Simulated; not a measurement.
# What other settings do to the phonons of MgRh (Pm-3m)

Aim: a phonon run on MgRh (Pm-3m) at the usual settings, then tests of other inputs against it.

Calculated with an electronic-structure code; DFT PBEsol, scalar-relativistic, plane waves, PAW.

### Step 1. The structure

Symmetry: Pm-3m, No. 221, cubic system. Conventional cell: a = 3.082 Å, b = 3.082 Å, c = 3.082 Å, α = 90.00°, β = 90.00°, γ = 90.00°. Nearest to Mg lie 8 Rh at 2.67 Å. Nearest to Rh lie 8 Mg at 2.67 Å. Farther neighbours are not listed.

### Step 2. Linear response at the zone centre

The cell comes from relaxations at this level that are not shown. The zone centre comes first: it holds the modes that light can see, as far as symmetry allows. No field response is asked, since the mesh shows no gap.

Input file input.yaml:

```yaml
crystal:
  lattice:
    - [3.0819621163, 0.0, 0.0]
    - [0.0, 3.0819621163, 0.0]
    - [0.0, 0.0, 3.0819621163]
  atoms:
    - { symbol: Mg, position: [0.0, 0.0, 0.0] }
    - { symbol: Rh, position: [0.5, 0.5, 0.5] }
kpoints:
  mp_grid: { grid: [12, 12, 12] }
hamiltonian:
  xc: pbesol
scf:
  occupations: { method: methfessel_paxton, width: 0.15 }
output:
  eigenvalues: true
phonons:
  method: dfpt
```

Started as:

```
dft run input.yaml --threads 4 --pin off --max-ram 7168MiB --backend cpu --events-out ev --progress --plain --runs-dir out
```

Numbers of over 12 decimals in the logs are rounded to 6 here.

The log of the run:

```text
Engine: dft, x86_64-unknown-linux-gnu
Pseudopotentials: kind: paw
Pseudopotential: Mg, paw, valence charge 10, recommended cutoff 420 eV (normal), Mg.paw
Pseudopotential: Rh, paw, valence charge 17, recommended cutoff 420 eV (normal), Rh.paw
Functional definition: PBEsol
  exchange = pbesol_x
  correlation = pbesol_c
Crystal: 2 atoms, lattice volume = 29.274 Å³
Basis set: ecut = 420 eV, 587 PW (Γ), exchange–correlation on 48×48×48 points (8 copies of the dense FFT grid, shifted against one another)
Bands: 18, of which v1, the nominal top of the filled ones, is band 14 counted from 1 (13 counted from 0)
Symmetry: 48 space group operations
k-points: 196 of 1728 (irreducible under 8 space group operations, time reversal used)
Non-local potential: Mg, projectors of the file, l = 0: 3, l = 1: 2, l = 2: 1
Non-local potential: Rh, projectors of the file, l = 0: 3, l = 1: 2, l = 2: 2, l = 3: 1
PAW form: soft (Blöchl's): semilocal exchange-correlation on the pseudo side does not see the compensation charge
PAW frozen core: Mg, regenerated for the run's functional, and the local potential with it (the file was generated under x = pbe(κ = 0.804, μ = 0.219515), c = pbe(β = 0.066725))
PAW frozen core: Rh, regenerated for the run's functional, and the local potential with it (the file was generated under x = pbe(κ = 0.804, μ = 0.219515), c = pbe(β = 0.066725))
PAW one-centre angular grid: Mg, 110 points (default); XC on 64 Gauss nodes
PAW one-centre angular grid: Rh, 590 points (default); XC on 64 Gauss nodes
Initial density: superposition of atomic densities (neutral atoms: chi_scale 0, normalization atom), corrected by the library's trained network
Initial wavefunctions: pseudopotential atomic-orbital guess
Functional: x = pbesol(κ = 0.804, μ = 0.123457), c = pbesol(β = 0.046)
SCF iter   1: F=—  HF=-8251.564294 eV  |F-HF|=—  |Δ(HF+E_count)|=         —  Δρ=6.18e-3  dr2=8.30e-3  ethr=1.77e-3  ⟨swp⟩=4.9  Hψ=14862  notcnv=0
preconditioner: auto → none  [metal: Δε(μ)=0.019 eV  Ē_g=9.029 eV  σ=0.150 eV  W_gap=0.11  n_scr=6 (ndim 8)  ℏωp=22.8 eV  f_vac=0.000  D(μ)=0.86/eV (n_scr^D=6)  sad-step TF]
SCF iter   2: F=—  HF=-8251.563611 eV  |F-HF|=—  |Δ(HF+E_count)|=   6.83e-4  S|Δr|=    0.00e0  Δρ=3.07e-3  dr2=2.20e-3  ethr=3.07e-5  ⟨swp⟩=2.3  Hψ=6295  notcnv=0
SCF iter   3: F=—  HF=-8251.563096 eV  |F-HF|=—  |Δ(HF+E_count)|=   5.15e-4  S|Δr|=    0.00e0  Δρ=3.11e-4  dr2=1.53e-5  ethr=8.16e-6  ⟨swp⟩=2.2  Hψ=4673  notcnv=0
SCF iter   4: F=—  HF=-8251.563089 eV  |F-HF|=—  |Δ(HF+E_count)|=   6.73e-6  S|Δr|=    0.00e0  Δρ=7.17e-5  dr2=6.71e-7  ethr=5.68e-8  ⟨swp⟩=2.6  Hψ=5863  notcnv=0
SCF iter   5: F=—  HF=-8251.563091 eV  |F-HF|=—  |Δ(HF+E_count)|=   2.41e-6  S|Δr|=    0.00e0  Δρ=1.18e-5  dr2=1.23e-8  ethr=2.48e-9  ⟨swp⟩=2.0  Hψ=5445  notcnv=0
SCF iter   6: F=—  HF=-8251.563091 eV  |F-HF|=—  |Δ(HF+E_count)|=   3.88e-9  S|Δr|=    0.00e0  Δρ=1.51e-6  dr2=3.96e-10  ethr=4.55e-11  ⟨swp⟩=2.1  Hψ=5715  notcnv=0
SCF iter   7: F=-8251.563091 eV  HF=-8251.563091 eV  |F-HF|=1.09e-11  |Δ(HF+E_count)|=  2.04e-10  S|Δr|=    0.00e0  Δρ=2.30e-7  dr2=5.69e-12  ethr=1.00e-12  ⟨swp⟩=4.7  Hψ=18590  notcnv=0
SCF 1 converged in 7 iterations: F = -8251.563091 eV  dr2 = 5.69e-12
  greatest PAW one-centre occupation: 1.000 electrons in one spin orbital (limit 2), on the Mg atom at site 0 (counted from 0), in its partial waves of l = 0
DFPT response loops at Γ: preconditioner auto → Kerker (q_TF=auto, 2.692 Å⁻¹) (partly filled bands, converged f_vac=0.000); β = 1.00, the filter's whole step (`scf.mixing.beta` (0.50) is not read by the response loops under this deck's `scf.mixing.preconditioner`; to damp them name `kerker` or `kerker_dos`, under which they read `scf.mixing.beta`, and type it under 1.00, their step now; both keys bind the ground state too); Broyden in place of MSR1
SCF converged after 7 iterations
Stability not checked: this state was not tested for a lower state beside it, because cold or Methfessel-Paxton smearing, or corrected tetrahedra, fill the levels in a way that the test cannot read (fill_not_monotonic; see scf.lower_state_search)
Free energy (F): -8251.563091 eV
Harris-Foulkes:  -8251.563091 eV  (|F-HF|=1.09e-11)
Internal energy: -8251.565796 eV  (E = F + TS)
E sigma→0 (E₀):  -8251.563768 eV
Entropy (-TS):   0.002704 eV (1.352 meV/atom)
Fermi energy:    14.063097 eV
--- Per-component energies (eV) ---
  E_band       = -457.521948
  E_kinetic    = 653.661463
  E_local      = -3228.148151  (includes V_loc(G=0)·N_el)
  E_nonlocal   = 455.430281
  E_hartree    = 1138.645749
  E_xc         = -250.330772
  E_vxc        = -316.531559  (∫ρ·V_xc dr)
  E_paw        = -3805.806654  (= ΣΔE_a)
  E_vpaw       = -299.226450  (= ΣTr[D̂ρ^β])
  E_aug_tail   = 0.000849  (compensation charges beyond the density's cutoff)
  E_ewald      = -3215.353624
  E_core_change = 0.335062  (= ΣΔE_core)
  E_smearing   = 0.002704  (= −TS)
  E_closure    = -0.000000  (closes the sum)
  Σ components = -8251.563091   (vs F -8251.563091, Δ=0.00e0)
--- Band table (eV; the first three rows and the last of 196) ---
  k-point 0: bands = [... 10 lower, 11.0927, 13.8891, 13.8891, 13.8891, 22.4692, 22.4692, 22.4692, 25.6490]
  k-point 1: bands = [... 10 lower, 11.1517, 13.8038, 13.8038, 13.8986, 21.5868, 22.6533, 22.6533, 25.4776]
  k-point 2: bands = [... 10 lower, 11.3101, 13.5831, 13.5831, 13.9248, 19.9960, 23.1649, 23.1649, 25.0247]
  k-point 195: bands = [... 10 lower, 10.9083, 14.8410, 14.8410, 18.6796, 18.6796, 18.6796, 21.6746, 23.3703]
--- Phonons (Γ-DFPT): 2 representative perturbations + reference, on 196 of 1728 k-points (Σ response iterations 7) ---
  k mesh reduced under 8 symmetry operations, with k and −k counted as one. Each operation leaves every solved perturbation unchanged. A smaller set is not used because it would not reduce the number of displacements times k-points to solve
  ASR residual: 1.980e-4 → 0.000e0 eV/Å²; symmetrization residual: 2.775e-6 eV/Å²
  ASR residual per site (eV/Å²): 1.98e-4 9.64e-5
  Γ frequencies (cm⁻¹): 0.00 0.00 0.00 286.42 286.42 286.42
  non-analytic LO–TO correction: not included (Born effective charges unavailable; polar crystals: no LO–TO splitting at Γ)
```

Wall time 11 s (4 threads of Intel Xeon Platinum 8488C (Sapphire Rapids), shared host); peak memory 0.62 GiB; 34 s of CPU time.

The column dr2 measures how far the density is from self-consistency, as an energy; F and HF (Harris–Foulkes) agree once it is small.

Numbers from this step:

```
volume per atom                                         : 14.64 Å³
gap on the k-mesh                                       : 0 eV
sum-rule residual before enforcement                    : 1.98e-4 eV/Å²
point group                                             : m-3m
highest optical mode at the zone centre (no LO-TO term) : 286.4 cm⁻¹
lowest optical zone-centre mode                         : 286.4 cm⁻¹
```

Patterns of degenerate modes are one choice out of their space. Modes at Γ, with each element's share of the kinetic energy:

```tsv
mode	frequency (cm⁻¹)	symmetry	Mg %	Rh %
1	0.0	acoustic	19	81
2	0.0	acoustic	19	81
3	0.0	acoustic	19	81
4	286.4	T1u	81	19
5	286.4	T1u	81	19
6	286.4	T1u	81	19
```

Displacements in mode 4 (286.4 cm⁻¹), the largest set to 1:
```
Mg1  0.00  0.00  1.00
Rh2  0.00  0.00 -0.24
```

Before it was imposed, the acoustic sum rule was missed by 2.0e-4 eV/Å². Small misses are needed for a sound result but don't prove that mesh and cutoff are converged. The lowest optical mode is real, 286 cm⁻¹.

### Step 3. The dispersion

Stability and thermal properties need the whole zone. Linear response on a 4×4×4 q mesh gives force constants as far as a supercell of that size would.

input.yaml, as its differences from that of step 2:

```diff
@@ -18 +18,8 @@
   method: dfpt
+  qmesh: [4, 4, 4]
+  temperatures: { t_max: 1000, t_step: 50 }
+  qpath:
+    path:
+      - [[0.0, 0.0, 0.0], [0.0, 0.5, 0.0], [0.5, 0.5, 0.0], [0.0, 0.0, 0.0], [0.5, 0.5, 0.5], [0.0, 0.5, 0.0]]
+      - [[0.5, 0.5, 0.5], [0.5, 0.5, 0.0]]
+    npoints: 10
```

The log of the run:

```text
[...]
Crystal: 2 atoms, lattice volume = 29.274 Å³
Basis set: ecut = 420 eV, 587 PW (Γ), exchange–correlation on 48×48×48 points (8 copies of the dense FFT grid, shifted against one another)
Bands: 18, of which v1, the nominal top of the filled ones, is band 14 counted from 1 (13 counted from 0)
Symmetry: 48 space group operations
k-points: 84 of 1728
[...]
SCF iter   1: F=—  HF=-8251.564288 eV  |F-HF|=—  |Δ(HF+E_count)|=         —  Δρ=6.18e-3  dr2=8.30e-3  ethr=1.77e-3  ⟨swp⟩=4.9  Hψ=6376  notcnv=0
[...]
SCF iter   7: F=-8251.563091 eV  HF=-8251.563091 eV  |F-HF|=9.09e-12  |Δ(HF+E_count)|=  1.51e-10  S|Δr|=    0.00e0  Δρ=1.99e-7  dr2=4.38e-12  ethr=1.00e-12  ⟨swp⟩=4.7  Hψ=7886  notcnv=0
SCF 1 converged in 7 iterations: F = -8251.563091 eV  dr2 = 4.38e-12
[...]
phonons: the bands overlap, so this run is a metal and interpolates without the dipole-dipole term. If the crystal is really an insulator or semiconductor, its LO-TO splitting is missing
NSCF: frozen V_eff on 84 k-points
WARN: eigensolver did not converge in 4 slots of this pass, the one above among them; of largest residual over every band (k=26): 1 band(s) unlocked (lowest unlocked band 17, counted from 0; max residual 2.60e-4 eV among the unlocked bands, 2.60e-4 eV over every band); of lowest unlocked band (k=23): band 17
[...]
DFPT response loops at q = (0, 0, 0) (fractional): preconditioner auto → Kerker (q_TF=auto, 2.692 Å⁻¹) (partly filled bands, converged f_vac=0.000); β = 1.00, the filter's whole step (`scf.mixing.beta` (0.50) is not read by the response loops under this deck's `scf.mixing.preconditioner`; to damp them name `kerker` or `kerker_dos`, under which they read `scf.mixing.beta`, and type it under 1.00, their step now; both keys bind the ground state too); Broyden in place of MSR1
[...]
SCF converged after 7 iterations
[...]
Free energy (F): -8251.563091 eV
[...]
Internal energy: -8251.565796 eV  (E = F + TS)
E sigma→0 (E₀):  -8251.563768 eV
Entropy (-TS):   0.002704 eV (1.352 meV/atom)
Fermi energy:    14.063097 eV
[...]
--- Band table (eV; the first three rows and the last of 84) ---
  k-point 0: bands = [... 10 lower, 11.0927, 13.8891, 13.8891, 13.8891, 22.4692, 22.4692, 22.4692, 25.6490]
  k-point 1: bands = [... 10 lower, 11.1517, 13.8038, 13.8038, 13.8986, 21.5868, 22.6533, 22.6533, 25.4776]
  k-point 2: bands = [... 10 lower, 11.3101, 13.5831, 13.5831, 13.9248, 19.9960, 23.1649, 23.1649, 25.0247]
  k-point 83: bands = [... 10 lower, 10.9083, 14.8410, 14.8410, 18.6796, 18.6796, 18.6796, 21.6746, 23.3703]
--- Phonons (Γ-DFPT): 2 representative perturbations + reference (Σ response iterations 7) ---
  ASR residual: 1.751e-4 → 0.000e0 eV/Å²; symmetrization residual: 1.819e-6 eV/Å²
  ASR residual per site (eV/Å²): 1.75e-4 1.02e-4
  Γ frequencies (cm⁻¹): 0.00 0.00 0.00 286.42 286.42 286.42
--- Phonons (arbitrary-q DFPT): 10 irreducible q on the 4×4×4 mesh ---
  q = [0.0000, 0.0000, 0.0000] (star 1, of the zone-centre solve; hermiticity 6.13e-7, symmetrization 1.50e-12): -0.00 0.00 0.00 286.42 286.42 286.42
  q = [0.0000, 0.0000, 0.2500] (star 6, 4 solved perturbations in 1848 linear systems a pass and spin channel, the states on 588 of 1728 k-point pairs; hermiticity 4.12e-7, symmetrization 2.13e-13): 88.47 88.47 107.11 275.79 275.79 309.84
[...]
q = [0.0000, 0.2500, -0.5000] (star 12, 6 solved perturbations on 588 of 1728 k-point pairs; hermiticity 2.51e-7, symmetrization 3.04e-14): 106.37 115.37 142.94 256.75 300.85 330.21
[...]
sum rule: each row above includes the acoustic sum rule's correction from the zone centre's row sums; it moved no ω² by more than (1.40 cm⁻¹)²
  mesh force constants: q→R imaginary residual 3.43e-18; ASR residual 1.751e-4 → 0.000e0 eV/Å²; symmetrization residual 5.329e-15 eV/Å²
  interpolated dispersion: 62 rows × 6 modes
  density of states and harmonic sums: on the 20×20×20 q-mesh, interpolated from the force constants of a 4×4×4 supercell (no non-analytic term)
  largest difference from the sums on the solved wave vectors: F 1.25e-2 eV, S 1.65e-5 and C_V 4.01e-6 eV/K
  zero-point energy: 0.076511 eV/cell   skipped modes (ω ≤ 0): 3   left out of the sums: 6.25e-5 of the cell's modes: C_V's classical limit lies that fraction below 3 k_B per atom; for a crystal, a wire or a layer, F and S can be off by more, and a phonons.interpolated_qmesh denser along its periods is the remedy for the sampling
```

The job ended after 4.6 min (4 threads; peak memory 1.5 GiB).

This step gave:

| Item | Value |
| --- | --- |
| sum-rule residual before enforcement | 1.75e-4 eV/Å² |
| lowest frequency on the path | 0 cm⁻¹ |
| highest frequency on the path or at a solved wavevector | 337.7 cm⁻¹ |
| mean frequency | 205.7 cm⁻¹ |
| Debye temperature (second moment) | 421 K |
| logarithmic mean frequency | 180.5 cm⁻¹ |
| lowest mode on the q mesh (acoustic modes at Γ apart) | 59.76 cm⁻¹ |
| zero-point energy per atom | 38.26 meV |
| heat capacity at 300 K | 22.70 J/(mol atoms K) |
| vibrational entropy at 300 K | 29.71 J/(mol atoms K) |
| edges of the widest gap between branches, on path and mesh | 150, 254.9 cm⁻¹ |

Frequencies (cm⁻¹) solved at each irreducible wavevector; negative means imaginary. Frequencies by wavevector, by row:

```tsv
q in reciprocal lattice units	star	mode 1	mode 2	mode 3	mode 4	mode 5	mode 6
0 0 0	1	0	0	0	286.4	286.4	286.4
0 0 0.25	6	88.5	88.5	107.1	275.8	275.8	309.8
0 0 -0.5	3	137.9	137.9	145.1	259.5	259.5	337.7
0 0.25 0.25	12	59.8	113.5	141.8	267.5	297.7	306.3
0 0.25 -0.5	12	106.4	115.4	142.9	256.8	300.9	330.2
0 -0.5 -0.5	3	71.2	71.2	149.8	254.9	330.8	330.8
0.25 0.25 0.25	8	103.6	103.6	138.9	294.8	299.5	299.5
0.25 0.25 -0.5	12	106	117.9	140.4	290.2	300.4	326.6
0.25 -0.5 -0.5	6	105.1	105.1	147.1	289.6	325.6	325.6
-0.5 -0.5 -0.5	1	134.1	134.1	134.1	320.9	320.9	320.9
```

Symmetry leaves 10 wavevectors to solve. The lowest mode among them, the acoustic zeros apart, lies at q = (0, 0.25, 0.25) and is real, 59.8 cm⁻¹.

### Step 4. Test: SCF threshold 0.001 eV

The change under test: SCF threshold 0.001 eV. Left out, the threshold of a response run is 1e-10 eV or tighter, since second derivatives need a tighter ground state than energies do; the typed value is looser. Against the base run the input also has a 2×2×2 q mesh and a cap on SCF iterations.

input.yaml, as its differences from that of step 3:

```diff
@@ -14,2 +14,4 @@
   occupations: { method: methfessel_paxton, width: 0.15 }
+  max_iter: 60
+  convergence: { dr2_threshold: 0.001 }
 output:
@@ -18,3 +20,3 @@
   method: dfpt
-  qmesh: [4, 4, 4]
+  qmesh: [2, 2, 2]
   temperatures: { t_max: 1000, t_step: 50 }
```

The log of the run:

```text
[...]
Crystal: 2 atoms, lattice volume = 29.274 Å³
Basis set: ecut = 420 eV, 587 PW (Γ), exchange–correlation on 48×48×48 points (8 copies of the dense FFT grid, shifted against one another)
Bands: 18, of which v1, the nominal top of the filled ones, is band 14 counted from 1 (13 counted from 0)
Symmetry: 48 space group operations
k-points: 84 of 1728
[...]
SCF iter   1: F=—  HF=-8251.564286 eV  |F-HF|=—  |Δ(HF+E_count)|=         —  Δρ=6.18e-3  dr2=8.30e-3  ethr=1.77e-3  ⟨swp⟩=4.9  Hψ=6376  notcnv=0
[...]
SCF iter   4: F=-8251.563091 eV  HF=-8251.563091 eV  |F-HF|=9.61e-8  |Δ(HF+E_count)|=   3.98e-6  S|Δr|=    0.00e0  Δρ=7.27e-5  dr2=6.83e-7  ethr=5.73e-8  ⟨swp⟩=11.0  Hψ=12897  notcnv=0
SCF 1 converged in 4 iterations: F = -8251.563091 eV  dr2 = 6.83e-7
  Residual-converged pass: ⟨swp⟩=1.1  Hψ=1860  notcnv=0  max |occ|·‖R‖ = 7.0e-9 eV (tolerance 1.0e-8 eV)  dr2=6.83e-7  dr2_onsite=2.45e-7  max |Δocc| = 3.8e-13
[...]
SCF converged after 4 iterations
[...]
Free energy (F): -8251.563091 eV
[...]
Internal energy: -8251.565796 eV  (E = F + TS)
E sigma→0 (E₀):  -8251.563767 eV
Entropy (-TS):   0.002705 eV (1.352 meV/atom)
Fermi energy:    14.063325 eV
[...]
--- Band table (eV; the first three rows and the last of 84) ---
  k-point 0: bands = [... 10 lower, 11.0929, 13.8895, 13.8895, 13.8895, 22.4693, 22.4693, 22.4693, 25.6491]
  k-point 1: bands = [... 10 lower, 11.1519, 13.8041, 13.8041, 13.8990, 21.5869, 22.6534, 22.6534, 25.4777]
  k-point 2: bands = [... 10 lower, 11.3102, 13.5834, 13.5834, 13.9251, 19.9961, 23.1650, 23.1650, 25.0248]
  k-point 83: bands = [... 10 lower, 10.9085, 14.8413, 14.8413, 18.6796, 18.6796, 18.6796, 21.6750, 23.3704]
[...]
ASR residual: 6.829e-2 → 0.000e0 eV/Å²; symmetrization residual: 1.175e-7 eV/Å²
  ASR residual per site (eV/Å²): 3.15e-2 6.83e-2
  Γ frequencies (cm⁻¹): 0.00 0.00 0.00 286.42 286.42 286.42
--- Phonons (arbitrary-q DFPT): 4 irreducible q on the 2×2×2 mesh ---
[...]
interpolated dispersion: 62 rows × 6 modes
[...]
```

Elapsed: 44 s, on 4 threads; peak memory 0.8 GiB; 2.5 min of CPU time.

Numbers from this step:

```yaml
sum_rule_residual_before_enforcement: 0.06829 eV/Å²
highest_frequency_on_the_path_or_at_a_solved_wavevector: 337.6 cm⁻¹
mean_frequency: 206 cm⁻¹
lowest_mode_on_the_q_mesh_acoustic_modes_at_gamma_apart: 71.2 cm⁻¹
edges_of_the_widest_gap_between_branches_on_path_and_mesh: 149.8, 254.9 cm⁻¹
```

Frequencies (cm⁻¹) solved at each irreducible wavevector; negative means imaginary. Frequencies by wavevector, by row:

```tsv
q in reciprocal lattice units	star	mode 1	mode 2	mode 3	mode 4	mode 5	mode 6
0 0 0	1	0	0	0	286.4	286.4	286.4
0 0 -0.5	3	137.9	137.9	145	259.5	259.5	337.6
0 -0.5 -0.5	3	71.2	71.2	149.8	254.9	330.8	330.8
-0.5 -0.5 -0.5	1	134	134	134	320.9	320.9	320.9
```

Patterns of degenerate modes are one choice out of their space. The modes at Γ (shares of kinetic energy by element, %):

```tsv
mode	frequency (cm⁻¹)	symmetry	Mg %	Rh %
1	0.0	acoustic	19	81
2	0.0	acoustic	19	81
3	0.0	acoustic	19	81
4	286.4	T1u	81	19
5	286.4	T1u	81	19
6	286.4	T1u	81	19
```

With SCF threshold 0.001 eV the modes at Γ move by less than 0.1 cm⁻¹. The program converged the ground state far past the typed threshold, as a response run does, so the frequencies hardly move; the sum-rule residuals can still show it.

(Part 1 of 2 ends here.)

[Logs are printed without paths, hosts, clocks, repeated set-up lines and the standing remarks that a program may print on its own settings, such as how far it seeks lower states.]

[Hosts, paths, dates, database ids (printed as entryN), source tags and the programs' standing remarks are cut or masked in the printed files.]
